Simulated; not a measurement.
# Cost against accuracy in the optics of H2CClF, part 2 of 2

How far do the settings move the optical read-outs of H2CClF?

DFT, PBEsol, plane-wave PAW, default files, scalar-relativistic, independent-particle optical response without local fields.

So far. Step 6 (Scissors of 1.6 eV): ε∞ goes from 2.57 to 2.37, the least direct gap goes from 5.96 to 7.56 eV, the onset goes from 6.01 to 7.60 eV and the main peak goes from 8.20 to 9.80 eV, at about the same cost.

### 7. Scissors of 2 eV

Contents of input.yaml:

```yaml
crystal:
  lattice:
    - [5.0206, 0.0, 0.0]
    - [0.0, 4.1477, 0.0]
    - [-2.1143188253, 0.0, 6.4288463713]
  atoms:
    - { symbol: Cl, position: [0.8301, 0.5061, 0.6339] }
    - { symbol: Cl, position: [0.1699, 0.0061, 0.3661] }
    - { symbol: F, position: [0.7372, 0.4575, 0.986] }
    - { symbol: F, position: [0.2628, 0.9575, 0.014] }
    - { symbol: C, position: [0.6494, 0.6398, 0.8084] }
    - { symbol: C, position: [0.3506, 0.1398, 0.1916] }
    - { symbol: H, position: [0.428, 0.606, 0.735] }
    - { symbol: H, position: [0.572, 0.106, 0.265] }
    - { symbol: H, position: [0.708, 0.8911, 0.85] }
    - { symbol: H, position: [0.292, 0.3911, 0.15] }
kpoints:
  mp_grid: { grid: [5, 6, 4] }
scf:
  occupations: { method: fixed }
hamiltonian:
  xc: pbesol
  pseudopotentials: { kind: paw }
output:
  optics:
    e_range: [0, 14]
    de: 0.05
    sigma: 0.1
    scissors: 2.0
    nscf_kmesh: { grid: [6, 6, 4] }
    bands: { spectra_wanted_up_to: 14 }
```

Command:

```console
dft run input.yaml --threads 4 --pin off --max-ram 8192MiB --backend cpu --events-out ev --progress --plain --runs-dir out
```

Numbers of over 12 decimals in the logs are rounded to 6 here.

The log of the run:

```text
[...]
Crystal: 10 atoms, lattice volume = 133.874 Å³
Basis set: ecut = 420 eV, 2603 PW (Γ)
Bands: 30, of which v1, the nominal top of the filled ones, is band 20 counted from 1 (19 counted from 0)
[...]
k-points: 44 of 120 (time reversal used)
[...]
SCF 1 converged in 10 iterations: F = -4278.963034 eV  dr2 = 3.54e-12
[...]
SCF converged after 10 iterations
Free energy (F): -4278.963034 eV
[...]
Fermi energy:    -0.674881 eV
[...]
(head of the table of spectra)
# eps_inf(xx yy zz) = 2.379103 2.201380 2.418509
# eps_inf_bands = all
# eps_inf_summed_bands(xx yy zz) = 2.291059 2.110786 2.333303
# eps_inf_completed(xx yy zz) = 2.379103 2.201380 2.418509
# k_sum = mesh_cells
# eps2_relative_error = 0.0010
# eps_inf_relative_error = 0.0044
# f_sum_n_eff(xx yy zz) = 21.365881 21.721792 22.615875 of n_electrons = 40.000000
# f_sum_n_eff_momentum_only(xx yy zz) = 27.034375 26.786844 28.221769
# n_bands = 48
# n_bands_set_by = photon_energy
# valid_up_to_ev = 21.009946
# evaluated_top_ev = 46.450000
# all_electron_strengths = true
# band_completion = completed
# lanczos_steps = 9
# wanted_up_to_ev = 14.000000
# change_inside_cells = 0.0005 (estimated)
```

Elapsed: 83 s, on 4 threads of Intel Xeon at 2.50GHz (Skylake/Cascade Lake), shared host; peak memory 1.4 GiB; 5.1 min of CPU time.

This step gave:

```
electronic dielectric constant ε∞, mean over x, y and z (by symmetry where fewer were run) : 2.333
absorption onset, first axis (α over 10⁴ cm⁻¹, or the direct gap if that lies higher)      : 8.002 eV
main peak of Im epsilon, first axis                                                        : 10.20 eV
least direct gap on the mesh                                                               : 7.957 eV
bands summed                                                                               : 48
spectra valid up to                                                                        : 21.01 eV
electrons in the f-sum                                                                     : 21.37
```

The Im ε, E ∥ x has structure finer than the step of the table below, so its rows give means over 0.25 eV, whole bins alone (the curve runs from 0 to 14 eV). Peaks (eV: height): base run 6.750: 2.30, 7.300: 1.58, 8.200: 5.68, 9.500: 3.21, 11.550: 5.50; scissors of 2 eV 8.750: 2.30, 9.300: 1.58, 10.200: 5.68, 11.500: 3.21, 13.550: 5.50.

The runs together, line E ∥ x. Table of Im ε, E ∥ x by photon energy; means over each step:

| photon energy (eV) | base run | scissors of 2 eV |
| --- | --- | --- |
| 5.75 | 2.5e-4 | 0 |
| 6.00 | 0.141 | 0 |
| 6.25 | 0.881 | 0 |
| 6.50 | 0.906 | 0 |
| 6.75 | 1.96 | 0 |
| 7.00 | 0.948 | 0 |
| 7.25 | 1.39 | 0 |
| 7.50 | 0.831 | 0 |
| 7.75 | 1.50 | 2.5e-4 |
| 8.00 | 3.54 | 0.141 |
| 8.25 | 5.40 | 0.881 |
| 8.50 | 4.71 | 0.906 |
| 8.75 | 2.62 | 1.96 |
| 9.00 | 1.82 | 0.949 |
| 9.25 | 2.43 | 1.39 |
| 9.50 | 3.07 | 0.832 |
| 9.75 | 2.41 | 1.50 |
| 10.00 | 1.95 | 3.53 |
| 10.25 | 1.71 | 5.40 |
| 10.50 | 1.33 | 4.71 |
| 10.75 | 2.72 | 2.62 |
| 11.00 | 4.05 | 1.82 |
| 11.25 | 4.35 | 2.43 |
| 11.50 | 5.20 | 3.07 |
| 11.75 | 3.22 | 2.41 |
| 12.00 | 1.60 | 1.95 |
| 12.25 | 1.93 | 1.71 |
| 12.50 | 2.00 | 1.33 |
| 12.75 | 1.72 | 2.72 |
| 13.00 | 1.75 | 4.05 |
| 13.25 | 1.94 | 4.35 |
| 13.50 | 1.86 | 5.20 |
| 13.75 | 1.58 | 3.22 |

ε∞ goes from 2.57 to 2.33, the least direct gap goes from 5.96 to 7.96 eV, the onset goes from 6.01 to 8.00 eV and the main peak goes from 8.20 to 10.2 eV, at about the same cost.

### 8. The ladder

Times are for 4 threads of Intel Xeon at 2.50GHz (Skylake/Cascade Lake), shared host. The series side by side:

```
no.                 run  least direct gap on the mesh (eV)  absorption onset, first axis (α over 10⁴ cm⁻¹, or the direct gap if that lies higher) (eV)  electronic dielectric constant ε∞, mean over x, y and z (by symmetry where fewer were run)  main peak of Im epsilon, first axis (eV)  time  memory (GiB)
  1            spectrum                              5.957                                                                                       6.010                                                                                       2.568                                     8.197  81 s           1.5
  2  scissors of 0.4 eV                              6.357                                                                                       6.408                                                                                       2.513                                     8.597  82 s           1.5
  3  scissors of 0.8 eV                              6.757                                                                                       6.806                                                                                       2.463                                     8.997  93 s           1.5
  4  scissors of 1.2 eV                              7.157                                                                                       7.204                                                                                       2.417                                     9.397  96 s           1.5
  5  scissors of 1.6 eV                              7.557                                                                                       7.603                                                                                       2.374                                     9.797  90 s           1.4
  6    scissors of 2 eV                              7.957                                                                                       8.002                                                                                       2.333                                     10.20  83 s           1.4
```

### 9. Outcome

| Item | Value |
| --- | --- |
| electronic dielectric constant ε∞, mean over x, y and z (by symmetry where fewer were run) (independent particles) | 2.57 |
| absorption onset, first axis (α over 10⁴ cm⁻¹, or the direct gap if that lies higher) | 6.01 eV |
| main peak of Im epsilon, first axis | 8.20 eV |

In words: ε∞ moves most in “scissors of 2 eV” (-9 %), “scissors of 1.6 eV” (-8 %) and “scissors of 1.2 eV” (-6 %). The absorption coefficient passes 10⁴ cm⁻¹ at 6.01 eV, in the ultraviolet, so the visible is passed. Across the runs of step 8 the least direct gap on the mesh runs from 5.96 eV (spectrum) to 7.96 eV (scissors of 2 eV). Excitons and phonon-assisted transitions are missing, and so are local fields; PBEsol gaps are as a rule too small, which pulls the onset down and ε∞ up. In the base run ε includes the program's bounded estimate of what the bands above those summed add.

[Logs are printed without paths, hosts, clocks, repeated set-up lines and the standing remarks that a program may print on its own settings, such as how far it seeks lower states.]

[Hosts, paths, dates, database ids (printed as entryN), source tags and the programs' standing remarks are cut or masked in the printed files.]
